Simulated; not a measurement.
# How many bands does the GW gap of PbI2 (P6_3mc) need?

How do accuracy and time trade against each other in G0W0 on PbI2 (P6_3mc)?

Calculated with an electronic-structure code; G0W0 on LDA, plane waves, PAW.

## 1. The starting structure

It takes space group P6_3mc (No. 186, hexagonal). Conventional cell: a = 4.557 Å, b = 4.557 Å, c = 13.958 Å, α = 90.00°, β = 90.00°, γ = 120.00°. Nearest to Pb lie 6 I at 3.22 Å. Nearest to I lie 3 Pb at 3.22 Å. Nearest to I lie 3 Pb at 3.22 Å. Farther neighbours and most contacts between anions are not listed.

As a file:

```cif
data_structure
_symmetry_space_group_name_H-M 'P 1'
_symmetry_Int_Tables_number 1
_cell_length_a 4.5570
_cell_length_b 4.5570
_cell_length_c 13.9580
_cell_angle_alpha 90.000
_cell_angle_beta 90.000
_cell_angle_gamma 120.000
_cell_volume 251.02
loop_
_atom_site_label
_atom_site_type_symbol
_atom_site_fract_x
_atom_site_fract_y
_atom_site_fract_z
_atom_site_occupancy
Pb1 Pb 0.33333 0.66667 0.00000 1
Pb2 Pb 0.66667 0.33333 0.50000 1
I3 I 0.33333 0.66667 0.36700 1
I4 I 0.66667 0.33333 0.86700 1
I5 I 0.00000 0.00000 0.63300 1
I6 I 0.00000 0.00000 0.13300 1
```

The cell and positions come from the Crystallography Open Database and are kept as given unless a step says otherwise. This is not the form that PbI2 usually takes at ambient conditions. Spin-orbit coupling is left out unless a step names it. The default PAW set here is soft_2. Its files were made with PBE.

## 2. 207 empty bands, screening to 51 eV

Now the one-shot GW correction: screening in the RPA, then the self-energy of the levels asked for.

Input file input.yaml:

```yaml
crystal:
  lattice:
    - [4.557, 0.0, 0.0]
    - [-2.2785, 3.946477765, 0.0]
    - [0.0, 0.0, 13.958]
  atoms:
    - { symbol: Pb, position: [0.3333333333, 0.6666666667, 0.0] }
    - { symbol: Pb, position: [0.6666666667, 0.3333333333, 0.5] }
    - { symbol: I, position: [0.3333333333, 0.6666666667, 0.367] }
    - { symbol: I, position: [0.6666666667, 0.3333333333, 0.867] }
    - { symbol: I, position: [0.0, 0.0, 0.633] }
    - { symbol: I, position: [0.0, 0.0, 0.133] }
kpoints:
  mp_grid: { grid: [6, 6, 2] }
hamiltonian:
  xc: lda
scf:
  occupations: { method: fixed }
gw:
  n_empty_bands: 207
  ecut_chi: 51
  qp_bands: [v2, c2]
  qp_kpoints: band_edges
  screening: { model: contour_deformation }
```

The run is started by

```bash
$ dft run input.yaml --threads 3 --pin off --max-ram 64512MiB --backend cuda --events-out ev --progress --plain --runs-dir out --devices 1 --max-vram 24GiB  # rebuilt from the run's record
```

Numbers of over 12 decimals in the logs are rounded to 6 here.

Log:

```text
GPUs: using 1 of 1 available (devices: 1).
Engine: dft, x86_64-unknown-linux-gnu
Pseudopotentials: kind: paw
Pseudopotential: Pb, paw, valence charge 14, recommended cutoff 420 eV (normal), Pb.paw
Pseudopotential: I, paw, valence charge 17, recommended cutoff 420 eV (normal), I.paw
Functional definition: SPW92
  exchange = slater_x
  correlation = pw_c
device memory: the entry about to start is reckoned to put 4.1 GiB on a device that reports 53.6 GiB free (of which the cap on the GPU budget leaves the run 24.0 GiB)
GPU FFT provider: cuFFT
GPU libraries: cuBLAS 13.8.2, cuFFT 12.4.0, cuSOLVER 12.3.4
Crystal: 6 atoms, lattice volume = 251.022 Å³
Basis set: ecut = 420 eV, 4937 PW (Γ)
Bands: 58, of which v1, the nominal top of the filled ones, is band 48 counted from 1 (47 counted from 0)
Symmetry: 12 space group operations
Space group: P63mc (ITA 186), of the structure as read, at distance tolerance 6.3e-5 Å
k-points: 14 of 72
Non-local potential: Pb, projectors of the file, l = 0: 2, l = 1: 2, l = 2: 2, l = 3: 2
Non-local potential: I, projectors of the file, l = 0: 2, l = 1: 2, l = 2: 2, l = 3: 2
PAW form: soft (Blöchl's): semilocal exchange-correlation on the pseudo side does not see the compensation charge
PAW frozen core: Pb, regenerated for the run's functional, and the local potential with it (the file was generated under x = pbe(κ = 0.804, μ = 0.219515), c = pbe(β = 0.066725))
PAW frozen core: I, regenerated for the run's functional, and the local potential with it (the file was generated under x = pbe(κ = 0.804, μ = 0.219515), c = pbe(β = 0.066725))
PAW one-centre angular grid: Pb, 590 points (default); XC on 64 Gauss nodes
PAW one-centre angular grid: I, 590 points (default); XC on 64 Gauss nodes
Initial density: superposition of atomic densities (neutral atoms: chi_scale 0, normalization atom), corrected by the library's trained network
Initial wavefunctions: pseudopotential atomic-orbital guess
GPU buffer pool allocated for 98304 grid points (all kernels)
GPU transforms: local potential and band sums: pruned to the plane-wave sphere, on 30×32×96
Functional: x = slater, c = lda
SCF iter   1: F=—  HF=-52631.618326 eV  |F-HF|=—  |Δ(HF+E_count)|=         —  Δρ=4.04e-3  dr2=3.33e-2  ethr=1.77e-3  ⟨swp⟩=5.0  Hψ=2776  notcnv=0  defer=106
preconditioner: auto → Resta (q_TF=auto, 2.324 Å⁻¹)  ε∞=2.7  [insulator: Δε(μ)=1.998 eV  Ē_g=13.300 eV  n_scr=52 (ndim 8)  ℏωp=17.5 eV  f_vac=0.120  ε∞_Penn≈2.7]
SCF iter   2: F=—  HF=-52631.607840 eV  |F-HF|=—  |Δ(HF+E_count)|=   1.05e-2  Δρ=2.17e-3  dr2=6.17e-3  ethr=3.47e-5  ⟨swp⟩=3.1  Hψ=1285  notcnv=0  defer=111
SCF iter   3: F=—  HF=-52631.606995 eV  |F-HF|=—  |Δ(HF+E_count)|=   8.45e-4  Δρ=3.63e-4  dr2=3.14e-4  ethr=6.43e-6  ⟨swp⟩=2.0  Hψ=1183  notcnv=0  defer=111
SCF iter   4: F=—  HF=-52631.606965 eV  |F-HF|=—  |Δ(HF+E_count)|=   3.06e-5  Δρ=1.03e-4  dr2=3.40e-5  ethr=3.28e-7  ⟨swp⟩=2.0  Hψ=1434  notcnv=0  defer=111
SCF iter   5: F=—  HF=-52631.606970 eV  |F-HF|=—  |Δ(HF+E_count)|=   5.77e-6  Δρ=2.31e-5  dr2=1.85e-6  ethr=3.54e-8  ⟨swp⟩=2.0  Hψ=950  notcnv=0  defer=108
SCF iter   6: F=—  HF=-52631.606971 eV  |F-HF|=—  |Δ(HF+E_count)|=   8.09e-7  Δρ=7.68e-6  dr2=2.52e-7  ethr=1.93e-9  ⟨swp⟩=2.0  Hψ=1434  notcnv=0  defer=108
SCF iter   7: F=-52631.606971 eV  HF=-52631.606971 eV  |F-HF|=1.08e-8  |Δ(HF+E_count)|=   9.20e-8  Δρ=2.34e-6  dr2=3.31e-8  ethr=1.04e-10  ⟨swp⟩=15.6  Hψ=3884  notcnv=0
SCF 1 converged in 7 iterations: F = -52631.606971 eV  dr2 = 3.31e-8
  greatest PAW one-centre occupation: 1.000 electrons in one spin orbital (limit 2), on the I atom at site 3 (counted from 0), in its partial waves of l = 2
device memory: the entry about to start is reckoned to put 5.1 GiB (of the 5.2 GiB reckoned in all, the device holds 0.1 GiB already) on a device that reports 53.4 GiB free (of which the cap on the GPU budget leaves the run 23.9 GiB)
NSCF: frozen V_eff on 14 k-points
the band table was solved once the SCF had ended and its energy, with any forces and stress, was formed, with the checks that follow a solve (3513 applications of the Hamiltonian). They found nothing against the state; the energy, forces and stress were not computed again (output.eigenvalues in the input reference)
device memory: the entry about to start is reckoned to put 5.2 GiB on a device that reports 53.5 GiB free (of which the cap on the GPU budget leaves the run 24.0 GiB)
NSCF: frozen V_eff on 14 k-points
G₀W₀ screening: q 1/14
[... further progress lines ...]
SCF converged after 7 iterations
Free energy (F): -52631.606971 eV
Harris-Foulkes:  -52631.606971 eV  (|F-HF|=1.08e-8)
Internal energy: -52631.606971 eV  (E = F + TS)
E sigma→0 (E₀):  -52631.606971 eV
Fermi energy:    4.856360 eV
--- Per-component energies (eV) ---
  E_band       = -1769.562935
  E_kinetic    = 1332.462810
  E_local      = -11014.980916  (includes V_loc(G=0)·N_el)
  E_nonlocal   = 363.953877
  E_hartree    = 5335.234576
  E_xc         = -947.654491
  E_vxc        = -781.472554  (∫ρ·V_xc dr)
  E_paw        = -38837.951333  (= ΣΔE_a)
  E_vpaw       = -2340.004232  (= ΣTr[D̂ρ^β])
  E_aug_tail   = 0.000309  (compensation charges beyond the density's cutoff)
  E_ewald      = -8865.641237
  E_core_change = 2.969433  (= ΣΔE_core)
  E_smearing   = -0.000000  (= −TS)
  E_closure    = -0.000000  (closes the sum)
  Σ components = -52631.606971   (vs F -52631.606971, Δ=0.00e0)
--- Band table (eV; the first three rows and the last of 14) ---
  k-point 0: bands = [... 44 lower, 4.1120, 4.1157, 4.1157, 4.8564, 6.8877, 7.1381, 7.9427, 7.9427, ... 6 higher]
  k-point 1: bands = [... 44 lower, 4.0476, 4.0476, 4.5634, 4.5634, 7.0138, 7.0138, 7.9916, 7.9916, ... 6 higher]
  k-point 2: bands = [... 44 lower, 4.1730, 4.2325, 4.5185, 4.6826, 7.3646, 7.6644, 8.0634, 8.1708, ... 6 higher]
  k-point 13: bands = [... 44 lower, 3.6816, 3.6816, 4.4486, 4.4486, 8.4663, 8.4663, 8.5255, 8.5255, ... 6 higher]
--- G₀W₀: contour deformation, 6 samples at zero and on the imaginary axis and 2 off it, 72 q-points, 207 empty bands' worth ---
  eigenvalues of the whole cell's RPA ε∞ on this k-mesh (on a slab, of 1 + 4πα/V) = 4.9149, 6.6391, 6.6391; static W/v taken at q = 0 is 0.163561
  bands read: the sum over 255 bands ends inside a degenerate multiplet in 8 slots, whose members it reads at an even weight; the widest, k=1: bands 253 to 256 (counted from 1) at 3/4 each
  gw.qp_kpoints: band_edges: 14 of 14 stored k-points solved, in 1 pass; an edge of the gap read off the rows below is read off those points alone
    ik  band        ε_KS         Σx   Σc(E_QP)       V_xc       Z   E_QP_lin       E_QP  E_QP is
     0    47      4.1157   -17.4613     2.2377   -15.0299  0.7525     3.9213     3.9220  root
     0    48      4.8564   -17.2910     1.5767   -15.7101  0.7692     4.8522     4.8522  root
     0    49      6.8877    -7.5313    -3.1758   -11.5434  0.7971     7.7341     7.7240  root
     0    50      7.1381    -7.6717    -3.1400   -11.6171  0.7928     7.9531     7.9435  root
     1    47      4.5634   -17.1061     1.7215   -15.3452  0.7639     4.5241     4.5241  root
     1    48      4.5634   -17.1061     1.7215   -15.3452  0.7639     4.5241     4.5241  root
     1    49      7.0138    -7.6404    -3.1428   -11.6002  0.7950     7.8402     7.8306  root
     1    50      7.0138    -7.6404    -3.1428   -11.6002  0.7950     7.8402     7.8306  root
     2    47      4.5185   -17.0996     1.7728   -15.2591  0.7629     4.4508     4.4509  root
     2    48      4.6826   -17.2721     1.7210   -15.5106  0.7651     4.6420     4.6420  root
     2    49      7.3646    -7.7921    -3.1979   -11.8492  0.7925     8.2351     8.2238  root
     2    50      7.6644    -8.2547    -3.2126   -12.3413  0.7861     8.5510     8.5383  root
     3    47      4.6274   -17.1741     1.7358   -15.3855  0.7644     4.5746     4.5747  root
     3    48      4.6274   -17.1741     1.7358   -15.3855  0.7644     4.5746     4.5747  root
     3    49      7.5179    -8.1534    -3.1829   -12.2073  0.7893     8.4009     8.3889  root
     3    50      7.5179    -8.1534    -3.1829   -12.2073  0.7893     8.4009     8.3889  root
     4    47      4.2282   -17.1368     2.0674   -14.9115  0.7552     4.0698     4.0703  root
     4    48      4.4707   -16.7294     1.7095   -14.9370  0.7640     4.3876     4.3877  root
     4    49      7.4614    -8.0131    -3.1495   -12.0174  0.7919     8.3273     8.3162  root
     4    50      7.9895    -8.3521    -3.2455   -12.4863  0.7835     8.8921     8.8781  root
     5    47      4.3128   -16.8393     1.8565   -14.8660  0.7598     4.1958     4.1961  root
     5    48      4.3128   -16.8393     1.8565   -14.8660  0.7598     4.1958     4.1961  root
     5    49      7.7390    -8.2006    -3.1924   -12.2627  0.7877     8.6210     8.6086  root
     5    50      7.7390    -8.2006    -3.1924   -12.2627  0.7877     8.6210     8.6086  root
[...]
12    47      4.5892   -17.2599     1.8209   -15.3605  0.7628     4.5106     4.5108  root
    12    48      4.5892   -17.2599     1.8209   -15.3605  0.7628     4.5106     4.5108  root
    12    49      8.0491    -8.1228    -3.2319   -12.2412  0.7857     8.9489     8.9356  root
    12    50      8.3677    -8.3938    -3.3009   -12.6116  0.7806     9.3003     9.2846  root
    13    47      4.4486   -16.8651     1.7846   -14.9900  0.7621     4.3579     4.3581  root
    13    48      4.4486   -16.8651     1.7846   -14.9900  0.7621     4.3579     4.3581  root
    13    49      8.4663    -8.7450    -3.2917   -12.9686  0.7786     9.4148     9.3981  root
    13    50      8.4663    -8.7450    -3.2917   -12.9686  0.7786     9.4148     9.3981  root
```

Run time: 30 s. Hardware: 1 × NVIDIA H100 80GB HBM3 (shared by 3 runs) with 3 threads of AMD EPYC 7R13 (Zen 3), shared host; peak memory 1.6 GiB; 43 s of CPU time.

The column dr2 measures how far the density is from self-consistency, as an energy; F and HF (Harris–Foulkes) agree once it is small.

Numbers from this step:

| Item | Value |
| --- | --- |
| bands summed | 255 |
| RPA ε∞ on this mesh (eigenvalues) | 4.915, 6.639, 6.639 |
| plane waves in the screening matrix | 227 |
| q-points in the mesh | 72 |
| G0W0 gap on the mesh | 2.872 eV |
| k of the valence top | 0, 0, 0 |
| k of the conduction bottom | 0, 0, 0 |
| starting gap on the mesh | 2.031 eV |
| Z at the valence top | 0.7692 |
| Z at the conduction bottom | 0.7971 |
| least direct G0W0 gap on the computed points | 2.872 eV |

The gap on the mesh goes from 2.03 eV to 2.87 eV, a correction of +0.84 eV. Between the two edge states, bare exchange in place of the xc potential would open the gap by 5.59 eV, and correlation takes back 4.75 eV.

## 3. 587 empty bands, screening to 102 eV

Bands and screening cutoff are moved together, since each hides the error of the other.

Edit input.yaml of step 2 so:

```diff
@@ -19,4 +19,4 @@
 gw:
-  n_empty_bands: 207
-  ecut_chi: 51
+  n_empty_bands: 587
+  ecut_chi: 102
   qp_bands: [v2, c2]
```

Log:

```text
GPUs: using 1 of 1 available (devices: 1).
[...]
GPU FFT provider: cuFFT
GPU libraries: cuBLAS 13.8.2, cuFFT 12.4.0, cuSOLVER 12.3.4
Crystal: 6 atoms, lattice volume = 251.022 Å³
Basis set: ecut = 420 eV, 4937 PW (Γ)
Bands: 58, of which v1, the nominal top of the filled ones, is band 48 counted from 1 (47 counted from 0)
Symmetry: 12 space group operations
[...]
k-points: 14 of 72
[...]
GPU buffer pool allocated for 98304 grid points (all kernels)
[...]
SCF iter   1: F=—  HF=-52631.618326 eV  |F-HF|=—  |Δ(HF+E_count)|=         —  Δρ=4.04e-3  dr2=3.33e-2  ethr=1.77e-3  ⟨swp⟩=5.0  Hψ=2776  notcnv=0  defer=106
[...]
SCF iter   7: F=-52631.606971 eV  HF=-52631.606971 eV  |F-HF|=1.08e-8  |Δ(HF+E_count)|=   9.20e-8  Δρ=2.34e-6  dr2=3.31e-8  ethr=1.04e-10  ⟨swp⟩=15.6  Hψ=3884  notcnv=0
SCF 1 converged in 7 iterations: F = -52631.606971 eV  dr2 = 3.31e-8
[...]
NSCF: frozen V_eff on 14 k-points
[...]
G₀W₀ screening: q 1/14
[... further progress lines ...]
SCF converged after 7 iterations
Free energy (F): -52631.606971 eV
[...]
Internal energy: -52631.606971 eV  (E = F + TS)
E sigma→0 (E₀):  -52631.606971 eV
Fermi energy:    4.856360 eV
[...]
--- Band table (eV; the first three rows and the last of 14) ---
  k-point 0: bands = [... 44 lower, 4.1120, 4.1157, 4.1157, 4.8564, 6.8877, 7.1381, 7.9427, 7.9427, ... 6 higher]
  k-point 1: bands = [... 44 lower, 4.0476, 4.0476, 4.5634, 4.5634, 7.0138, 7.0138, 7.9916, 7.9916, ... 6 higher]
  k-point 2: bands = [... 44 lower, 4.1730, 4.2325, 4.5185, 4.6826, 7.3646, 7.6644, 8.0634, 8.1708, ... 6 higher]
  k-point 13: bands = [... 44 lower, 3.6816, 3.6816, 4.4486, 4.4486, 8.4663, 8.4663, 8.5255, 8.5255, ... 6 higher]
[...]
0    47      4.1157   -17.4613     1.8554   -15.0299  0.7476     3.5327     3.5397  root
     0    48      4.8564   -17.2910     1.1480   -15.7101  0.7643     4.4205     4.4235  root
     0    49      6.8877    -7.5313    -3.4389   -11.5434  0.7957     7.4654     7.4609  root
     0    50      7.1381    -7.6717    -3.4104   -11.6171  0.7910     7.6771     7.6731  root
     1    47      4.5634   -17.1061     1.3120   -15.3452  0.7593     4.1111     4.1146  root
     1    48      4.5634   -17.1061     1.3120   -15.3452  0.7593     4.1111     4.1146  root
     1    49      7.0138    -7.6404    -3.4106   -11.6002  0.7934     7.5670     7.5628  root
     1    50      7.0138    -7.6404    -3.4106   -11.6002  0.7934     7.5670     7.5628  root
[...]
13    47      4.4486   -16.8651     1.3911   -14.9900  0.7576     3.9603     3.9647  root
    13    48      4.4486   -16.8651     1.3911   -14.9900  0.7576     3.9603     3.9647  root
    13    49      8.4663    -8.7450    -3.6190   -12.9686  0.7759     9.0774     9.0709  root
    13    50      8.4663    -8.7450    -3.6190   -12.9686  0.7759     9.0774     9.0709  root
```

Run time: 98 s. Hardware: 1 × NVIDIA H100 80GB HBM3 (shared by 3 runs) with 3 threads; peak memory 2.9 GiB.

This step gave:

| Quantity | Value |
| --- | --- |
| bands summed | 635 |
| RPA ε∞ on this mesh (eigenvalues) | 4.909, 6.612, 6.612 |
| plane waves in the screening matrix | 587 |
| q-points in the mesh | 72 |
| G0W0 gap on the mesh | 3.037 eV |
| k of the valence top | 0, 0, 0 |
| k of the conduction bottom | 0, 0, 0 |
| starting gap on the mesh | 2.031 eV |
| Z at the valence top | 0.7643 |
| Z at the conduction bottom | 0.7957 |
| least direct G0W0 gap on the computed points | 3.037 eV |

Against the run with 6×6×2 mesh, 207 empty bands, screening to 51 eV, the gap moves by +0.17 eV.

## 4. 1263 empty bands, screening to 170 eV

Edit input.yaml of step 3 so:

```diff
@@ -19,4 +19,4 @@
 gw:
-  n_empty_bands: 587
-  ecut_chi: 102
+  n_empty_bands: 1263
+  ecut_chi: 170.0
   qp_bands: [v2, c2]
```

Log:

```text
GPUs: using 1 of 1 available (devices: 1).
[...]
GPU FFT provider: cuFFT
GPU libraries: cuBLAS 13.8.2, cuFFT 12.4.0, cuSOLVER 12.3.4
Crystal: 6 atoms, lattice volume = 251.022 Å³
Basis set: ecut = 420 eV, 4937 PW (Γ)
Bands: 58, of which v1, the nominal top of the filled ones, is band 48 counted from 1 (47 counted from 0)
Symmetry: 12 space group operations
[...]
k-points: 14 of 72
[...]
1    50      7.0138    -7.6404    -3.5365   -11.6002  0.7929     7.4393     7.4369  root
[...]
13    47      4.4486   -16.8651     1.1917   -14.9900  0.7568     3.7562     3.7652  root
    13    48      4.4486   -16.8651     1.1917   -14.9900  0.7568     3.7562     3.7652  root
    13    49      8.4663    -8.7450    -3.7678   -12.9686  0.7752     8.9257     8.9221  root
    13    50      8.4663    -8.7450    -3.7678   -12.9686  0.7752     8.9257     8.9221  root
[key lines of the parts left out:]
SCF converged after 7 iterations
Free energy (F): -52631.606971 eV
Fermi energy:    4.856360 eV
```

Wall time 2.4 min (1 × NVIDIA H100 80GB HBM3 (shared by 3 runs) with 3 threads); peak memory 6.9 GiB; 4.2 min of CPU time.

Numbers from this step:

* bands summed: 1311
* RPA ε∞ on this mesh (eigenvalues): 4.907, 6.608, 6.608
* plane waves in the screening matrix: 1265
* G0W0 gap on the mesh: 3.128 eV
* k of the valence top: 0, 0, 0
* k of the conduction bottom: 0, 0, 0
* starting gap on the mesh: 2.031 eV
* least direct G0W0 gap on the computed points: 3.128 eV

Against the run with 6×6×2 mesh, 587 empty bands, screening to 102 eV, the gap moves by +0.09 eV.

(Continued in part 2 of 2.)

[Paths, hosts, dates, memory and timing lines, banners, echoed tables and standing remarks are left out of the program output.]

[Logs are printed without paths, hosts, clocks, repeated set-up lines and the standing remarks that a program may print on its own settings, such as how far it seeks lower states.]

[Runs of the session that timed out or met a known fault of the program may be left out.]

[Cells called generated may have been cut or substituted from an entry of the Crystallography Open Database or the Materials Project.]

[Hosts, paths, dates, database ids (printed as entryN), source tags and the programs' standing remarks are cut or masked in the printed files.]
